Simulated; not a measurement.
# V_Se in ZnSe (F-43m), charge −1, part 2 of 2

Aim: the structure, spin and electronic states of V_Se in ZnSe (F-43m) with charge −1. The model is a cell of 54 host atoms with 1 Se taken out.

Plane-wave PAW DFT, r2SCAN and PBEsol; relaxation and single points of a defect supercell at fixed charge in a uniform background.

So far: The starting structure; Relaxing the atoms, r2SCAN.

### Step 3. Levels and charges at this geometry

Level of this step: plane-wave PAW DFT, r2SCAN; single point of a charged defect supercell on the structure relaxed with r2SCAN; PAW set soft_1.

The relaxed structure is kept and the sampling changed to a 2×2×2 shifted mesh. This run also reports how far each state near the gap is spread, and the spin density at the nuclei.

The sampling is now a 2×2×2 shifted mesh.

File qm1_M1.point/input.yaml:

```yaml
crystal:
  checkpoint: "../qm1_M1.relax.run"
  host: checkpoint
total_charge: -1
basis:
  ecutwfc: 500
  xc_grid: 2
hamiltonian:
  xc: r2scan
  pseudopotentials: { kind: paw, paw: { folder: soft_1 } }
kpoints:
  mp_grid: { grid: [2, 2, 2], shift: [0.5, 0.5, 0.5] }
magnetization:
  spin_polarized: true
  initial_magnetization: 1
  spin_locking: { lock_magnetization: hard }
scf:
  occupations: { method: fermi_dirac, width: 0.01 }
  max_iter: 100
output:
  forces: true
  eigenvalues: true
  charged_corrections:
    epsilon: 7.48
    static_epsilon: 10.54
    defect_position: [0.416667, 0.416667, 0.416667]
  eigenstates: { localisation: true }
  populations: true
  efg: {}
checkpoint:
  read: "../qm1_M1.relax.run"
  write: "../qm1_M1.point.run"
  compress: false
  write_wavefunctions: false
  write_every: 100000
```

The run is started by

```sh
$ dft run input.yaml --threads 6 --pin off --max-ram 37683MiB --backend cuda --events-out ev --progress --plain --runs-dir out
```

Numbers of over 12 decimals in the logs are rounded to 6 here.

What it wrote:

```text
[...]
crystal.checkpoint: the structure is that of <dir>, a `relax` run, at its step 17: its result, under r2scan at a charge of -1 e; 53 atoms read, 0 with a starting moment; crystal.structure_sha256 for this input is
[...]
concurrent solve slots: 4 of 6 are kept, ahead of what memory takes: no pass of the eigensolver takes more rounds on 4
[...]
GPU FFT provider: cuFFT
GPU libraries: cuBLAS 13.8.2, cuFFT 12.4.0, cuSOLVER 12.3.4
Crystal: 53 atoms, lattice volume = 1227.092 Å³
Basis set: ecut = 500 eV, 30923 PW (Γ), exchange–correlation on 180×180×180 points (8 copies of the dense FFT grid, shifted against one another)
Bands: 446, of which v1, the nominal top of the filled ones, is band 371 counted from 1 (370 counted from 0)
Symmetry: 1 space group operations
[...]
k-points: 4 of 8 (time reversal used)
[...]
Stability of the state it starts from, as read at its close in the collinear treatment: not read, because the mixer in use, unlike msr1, does not test its closes by its own steps (another_mixer); its run was given moments
Starting moments: Σ|m| = 1 μB on 53 of 53 sites; this step starts from the density that it was given
[...]
GPU buffer pool allocated for 729000 grid points (all kernels)
[...]
SCF iter  12: F=-232258.814402 eV  HF=-232258.814402 eV  |F-HF|=1.98e-9  |Δ(HF+E_count)|=   8.67e-8  Δρ=7.77e-7 (↑7.77e-7 ↓7.74e-7)  dr2=1.81e-8  dr2_τ=4.44e-11  dr2_m=3.95e-10  M=1.000 μB ∫|m|=1.147 μB  ethr=7.54e-12  ⟨swp⟩=3.5  Hψ=10065  notcnv=0
SCF 1 converged in 12 iterations: F = -232258.814402 eV  dr2 = 1.81e-8
[...]
this state was not tested for a lower state beside it, because the mixer in use, unlike msr1, does not test its closes by its own steps (another_mixer; see scf.mixing.algorithm and scf.lower_state_search)
SCF converged after 12 iterations
Magnetization: 1.0000 μB (371.0000 up, 370.0000 down)
Absolute magnetization: 1.1672 μB (∫|ρ↑−ρ↓|, with the PAW one-centre terms)
[...]
Per-site moments (μB) at R_I (Å): [(3.42338248436705e-5, 1.010458), (0.00133787, 1.010458), (0.00761251, 1.010940), [... 50 left out ...]
Free energy (F): -232258.814402 eV
[...]
Internal energy: -232258.814402 eV  (E = F + TS)
E sigma→0 (E₀):  -232258.814402 eV
Fermi energy:    7.345971 (↑ 7.746800, ↓ 6.664332) eV
[...]
--- Forces (eV/Å), atoms counted from 1 ---
  atom   1  Zn    -0.02186689    -0.02304282    -0.02119958
  atom   2  Se     0.03561555     0.01779564     0.03996920
  [... 9 atoms left out ...]
  atom  12  Se     0.01528499     0.00906544    -0.00668674
  [... 3 atoms left out ...]
  atom  16  Se    -0.00157260    -0.01492811     0.02554998
  [... 5 atoms left out ...]
  atom  22  Se     0.02075703    -0.00426251     0.02014134
  [... 4 atoms left out ...]
  atom  27  Zn     0.01480073     0.03618571     0.01377507
  atom  28  Zn    -0.11471087    -0.03182494    -0.01881403
  [... 2 atoms left out ...]
  atom  31  Se     0.02589911    -0.01089927    -0.00250634
  atom  32  Zn    -0.00284173    -0.00484011    -0.00250667
  atom  33  Se     0.03007343     0.08365804     0.03370625
  [... 9 atoms left out ...]
  atom  43  Se     0.00205308     0.00772442     0.01251844
  atom  44  Zn    -0.02437209    -0.03577710    -0.10992699
  [... 9 atoms left out ...]
  max |Σ_I F_I| component: 2.51e-4 eV/Å
--- PAW observables at the nuclei: V_zz in 10²¹ V/m², potentials from the cell's mean, atoms counted from 1 ---
  [... 22 lines on atoms farther from the defect left out ...]
  atom  12  Se V_zz =    +5.496445   η = 0.7538   by run symmetry: allowed
            electrostatic potential = -4709.764219 V   contact ρ = 269614.766732 e/Å³   contact ρ_s (e/Å³): all electrons -0.060329, valence -0.055477
  [... 6 lines on atoms farther from the defect left out ...]
  atom  16  Se V_zz =    -6.149761   η = 0.9734   by run symmetry: allowed
[...]
atom  22  Se V_zz =    +5.361530   η = 0.3797   by run symmetry: allowed
[...]
atom  27  Zn V_zz =    +3.185899   η = 0.0269   by run symmetry: allowed
[...]
atom  28  Zn V_zz =    +3.260860   η = 0.1995   by run symmetry: allowed
[...]
atom  31  Se V_zz =    -6.082596   η = 0.9741   by run symmetry: allowed
[...]
atom  32  Zn V_zz =    +4.587143   η = 0.9057   by run symmetry: allowed
[...]
atom  33  Se V_zz =    -5.389959   η = 0.9019   by run symmetry: allowed
[...]
atom  43  Se V_zz =    +5.446048   η = 0.8318   by run symmetry: allowed
[...]
atom  44  Zn V_zz =    +3.586858   η = 0.2974   by run symmetry: allowed
[...]
--- Charged-cell corrections in eV (Makov–Payne, q = -1.000 e, ε = 7.480 of the electrons, 10.540 with the ions) ---
[...]
E_corr1          = +0.259677  (monopole, q²α_M/2εL)
  F Makov-Payne    = n/a  (the rows are of the electrons' constant alone; dft place-levels tells what screens the charge)
[...]
--- Band table (eV; the first three rows and the last of 8) ---
[...]
[... further k-points left out ...]
--- Löwdin populations: 53 sites ---
  site symbol       q [e]    m [muB]
     0     Zn     10.7123     0.0000
     1     Se     17.1160     0.0030
  [... 9 atoms left out ...]
    11     Se     17.1143     0.0008
  [... 3 atoms left out ...]
    15     Se     17.1187     0.0278
  [... 5 atoms left out ...]
    21     Se     17.1138     0.0015
  [... 4 atoms left out ...]
    26     Zn     10.9912     0.1237
    27     Zn     11.0214     0.1278
  [... 2 atoms left out ...]
    30     Se     17.1191     0.0281
    31     Zn     11.1242     0.0946
    32     Se     17.1076    -0.0008
  [... 9 atoms left out ...]
    42     Se     17.1141     0.0004
    43     Zn     11.0370     0.1289
  [... 9 atoms left out ...]
  spilling = 0.007124 (of n_electrons = 741.000000)
```

Elapsed: 29 s, on 1 × NVIDIA H100 80GB HBM3 with 6 threads of AMD EPYC 7R13 (Zen 3), shared host; peak memory 3.7 GiB; 2.2 min of CPU time.

Under r2SCAN at a 2×2×2 shifted mesh the largest force component on this structure is 0.11 eV/Å, so it isn't at rest in these settings.

From eigenstates.tsv, first k-point; energies on the run's zero. The participation number counts the atoms that a state is spread over, of 53; bands count from 0.

```csv
spin,band,energy (eV),occupation,participation,largest share on,share
down,364,5.403,1.00,29.6,Se43,0.07
down,365,5.535,1.00,38.2,Se22,0.05
down,366,5.537,1.00,36.2,Se53,0.05
down,367,5.556,1.00,35.5,Se33,0.08
down,368,5.880,1.00,36.2,Se41,0.04
down,369,5.884,1.00,35.8,Se49,0.05
down,370,7.837,0.00,11.3,Zn27,0.19
down,371,8.579,0.00,47.3,Zn32,0.05
down,372,8.933,0.00,16.9,Zn32,0.17
down,373,9.103,0.00,10.3,Zn44,0.20
down,374,9.179,0.00,49.1,Zn25,0.03
up,365,5.476,1.00,40.6,Se33,0.05
up,366,5.523,1.00,34.6,Se53,0.05
up,367,5.537,1.00,34.0,Se33,0.07
up,368,5.867,1.00,35.9,Se41,0.04
up,369,5.875,1.00,35.5,Se49,0.05
up,370,7.252,1.00,11.3,Zn27,0.17
up,371,8.526,0.00,44.3,Zn32,0.06
up,372,8.873,0.00,19.0,Zn32,0.15
up,373,9.018,0.00,9.7,Zn44,0.21
up,374,9.166,0.00,49.1,Zn25,0.03
up,375,9.368,0.00,23.0,Zn28,0.10
```

Under r2SCAN at the first k-point of a 2×2×2 shifted mesh, the highest filled state is spin up, spread over 11 of 53 atoms, and the lowest empty one, 0.58 eV above it, is spin down, spread over 11 of 53 atoms.

Löwdin populations of the atoms near the centre, and their excess over far atoms of the same element, which can also hold differences between inequivalent host sites (the log counts sites from 0):

| atom | distance from the centre (Å) | electrons | excess |
| --- | --- | --- | --- |
| Zn32 | 1.76 | 11.124 | 0.407 |
| Zn44 | 1.97 | 11.037 | 0.320 |
| Zn28 | 2.00 | 11.021 | 0.305 |
| Zn27 | 2.15 | 10.991 | 0.274 |
| Se12 | 3.82 | 17.114 | -0.004 |
| Se22 | 3.82 | 17.114 | -0.004 |
| Se33 | 3.83 | 17.108 | -0.011 |
| Se43 | 3.84 | 17.114 | -0.004 |

The largest moments in the atoms' spheres: Zn27 0.07, Zn32 0.07, Zn44 0.07, Zn28 0.06, Se26 0.03, Se29 0.03 μB.

Isotropic hyperfine couplings from the contact spin densities (Fermi contact term with core polarisation, no dipolar part), the largest:

| atom | isotope | distance from the centre (Å) | contact spin density (e/Å³) | A (MHz) |
| --- | --- | --- | --- | --- |
| Zn44 | 67Zn | 1.97 | 6.38 | 265.0 |
| Zn28 | 67Zn | 2.00 | 6.21 | 258.0 |
| Zn27 | 67Zn | 2.15 | 6.19 | 257.2 |
| Zn32 | 67Zn | 1.76 | 5.71 | 237.2 |
| Se26 | 77Se | 4.06 | 1.06 | 134.6 |
| Se10 | 77Se | 4.05 | 1.06 | 134.1 |
| Se29 | 77Se | 4.00 | 1.03 | 131.0 |
| Se45 | 77Se | 3.99 | 1.03 | 130.9 |
| Se16 | 77Se | 3.94 | 0.888 | 112.7 |
| Se31 | 77Se | 3.95 | 0.887 | 112.5 |

### Step 4. Single point, PBEsol

PBEsol on the same structure is run to see how far the result rests on the functional, though not on the errors that semilocal functionals share. This run also reports how far each state near the gap is spread, and the spin density at the nuclei.

qm1_M1.pbesol/input.yaml, as its differences from qm1_M1.point/input.yaml of step 3:

```diff
@@ -5,7 +5,7 @@
 basis:
-  ecutwfc: 500
+  ecutwfc: 420
   xc_grid: 2
 hamiltonian:
-  xc: r2scan
-  pseudopotentials: { kind: paw, paw: { folder: soft_1 } }
+  xc: pbesol
+  pseudopotentials: { kind: paw, paw: { folder: soft_1 }, xc_functional: pbe }
 kpoints:
@@ -30,4 +30,3 @@
 checkpoint:
-  read: "../qm1_M1.relax.run"
-  write: "../qm1_M1.point.run"
+  write: "../qm1_M1.pbesol.run"
   compress: false
```

What it wrote:

```text
[...]
GPU FFT provider: cuFFT
GPU libraries: cuBLAS 13.8.2, cuFFT 12.4.0, cuSOLVER 12.3.4
Crystal: 53 atoms, lattice volume = 1227.092 Å³
Basis set: ecut = 420 eV, 23973 PW (Γ), exchange–correlation on 162×162×162 points (8 copies of the dense FFT grid, shifted against one another)
Bands: 446, of which v1, the nominal top of the filled ones, is band 371 counted from 1 (370 counted from 0)
Symmetry: 1 space group operations
[...]
k-points: 4 of 8 (time reversal used)
[...]
Starting moments: Σ|m| = 1 μB on 53 of 53 sites
[...]
GPU buffer pool allocated for 531441 grid points (all kernels)
[...]
SCF iter   1: F=—  HF=-229649.096279 eV  |F-HF|=—  |Δ(HF+E_count)|=         —  Δρ=2.88e-2 (↑2.81e-2 ↓2.88e-2)  dr2=3.40e1  dr2_m=4.41e-2  M=1.000 μB ∫|m|=1.008 μB  β_m=0.30  ethr=3.10e-3  ⟨swp⟩=5.2  Hψ=13376  notcnv=0  defer=284
[...]
atom  44  Zn V_zz =    +3.200572   η = 0.1970   by run symmetry: allowed
[...]
E_corr1          = +0.259677  (monopole, q²α_M/2εL)
[...]
--- Band table (eV; the first three rows and the last of 8) ---
[...]
[... further k-points left out ...]
--- Löwdin populations: 53 sites ---
  site symbol       q [e]    m [muB]
     0     Zn     10.7536     0.0001
     1     Se     17.0592     0.0044
  [... 9 atoms left out ...]
    11     Se     17.0540     0.0030
  [... 3 atoms left out ...]
    15     Se     17.0576     0.0291
  [... 5 atoms left out ...]
    21     Se     17.0540     0.0027
  [... 4 atoms left out ...]
    26     Zn     11.0305     0.1081
    27     Zn     11.0634     0.1177
  [... 2 atoms left out ...]
    30     Se     17.0580     0.0295
    31     Zn     11.1625     0.0957
    32     Se     17.0470     0.0016
  [... 9 atoms left out ...]
    42     Se     17.0538     0.0027
    43     Zn     11.0791     0.1199
  [... 9 atoms left out ...]
  spilling = 0.007647 (of n_electrons = 741.000000)
[key lines of the parts left out:]
SCF converged after 13 iterations
Magnetization: 1.0000 μB (371.0000 up, 370.0000 down)
Free energy (F): -229638.602666 eV
Fermi energy:    7.242786 (↑ 7.646278, ↓ 6.616998) eV
```

Run time: 21 s. Hardware: 1 × NVIDIA H100 80GB HBM3 with 6 threads; peak memory 3.1 GiB; 97 s of CPU time.

Under PBEsol at a 2×2×2 shifted mesh the largest force component on this structure is 0.10 eV/Å.

The largest moments in the atoms' spheres: Zn32 0.06, Zn44 0.06, Zn27 0.06, Zn28 0.06, Se29 0.03, Se45 0.03 μB.

Isotropic hyperfine couplings from the contact spin densities (Fermi contact term with core polarisation, no dipolar part), the largest:

```
atom  isotope  distance from the centre (Å)  contact spin density (e/Å³)  A (MHz)
Zn44     67Zn                          1.97                         5.86    243.2
Zn28     67Zn                          2.00                         5.66    234.9
Zn32     67Zn                          1.76                         5.52    229.4
Zn27     67Zn                          2.15                         5.42    224.9
Se26     77Se                          4.06                        0.998    126.6
```

From the caveats of place-levels on the r2SCAN run of this state at a 2×2×2 shifted mesh, each cut to its opening words:

- charge −1 (1 μB): flagged: stability check not made

### Step 5. Summary of results

```yaml
charge: −1
total_moment: 1.00 μB, locked in the input
energy_gained_in_the_first_finished_relaxation_of_this_state_as_set_up: 1.26 eV, from the randomly displaced start
largest_displacement_from_the_ideal_sites_r2scan: 0.87 Å
atoms_nearest_to_the_centre_r2scan: Zn 1.76, Zn 1.97, Zn 2.00, Zn 2.15, Se 3.82, Se 3.82, Se 3.83, Se 3.84 Å
highest_filled_state_at_the_first_k_point_r2scan_2x2x2_shifted_mesh: spin up, spread over 11 of 53 atoms
lowest_empty_state_at_the_first_k_point_r2scan_2x2x2_shifted_mesh: 0.58 eV above it, spin down, spread over 11 of 53 atoms
largest_contact_hyperfine_coupling_r2scan_2x2x2_shifted_mesh: 265 MHz (67Zn, Zn44)
states_at_the_filling_edge_pbesol_2x2x2_shifted_mesh: highest filled above lowest empty
```

In words: At charge −1 the cell relaxes by 1.26 eV from its start (a figure that depends in part on that start) in its first finished relaxation; after the last one (r2SCAN) atoms stand up to 0.87 Å from the ideal sites; at the first k-point (r2SCAN, 2×2×2 shifted mesh) the highest filled state is spread over 11 of 53 atoms and the lowest empty one lies 0.58 eV above it. place-levels (r2SCAN) holds charge −1 at 1 μB, and puts (0/−1) at 2.02 eV above the valence top, with a gap of 1.86 eV. The energy fell by 1.259 eV from the randomly displaced start; against the sites as typed, Zn32 ends farthest off, by 0.87 Å, once the mean shift is taken out. Under r2SCAN at a 2×2×2 shifted mesh the largest force component on this structure is 0.11 eV/Å, so it isn't at rest in these settings. Against a neutral run at the same places, place-levels reads the difference in charge as narrow (1.23 Å where it is widest against the cell, wide from 1.70 Å); the carrier so read can be that of either run. Under PBEsol at a 2×2×2 shifted mesh, the highest filled level lies above the lowest empty one, over k-points or spin channels, under a smearing of 0.01 eV. Limits (r2SCAN results): r2SCAN makes the gap too small and tends to spread out bound carriers; force components of up to 0.11 eV/Å remain in a run at the final settings.

[Logs are printed without paths, hosts, clocks, repeated set-up lines and the standing remarks that a program may print on its own settings, such as how far it seeks lower states.]

[Hosts, paths, dates, database ids (printed as entryN), source tags and the programs' standing remarks are cut or masked in the printed files.]

[A defect's name tells the site on which it was built; relaxed atoms can leave that site.]

[For some hosts the program warned that the k-mesh of the response run may be too coarse for force constants and the static dielectric constant; such warnings are not shown here.]
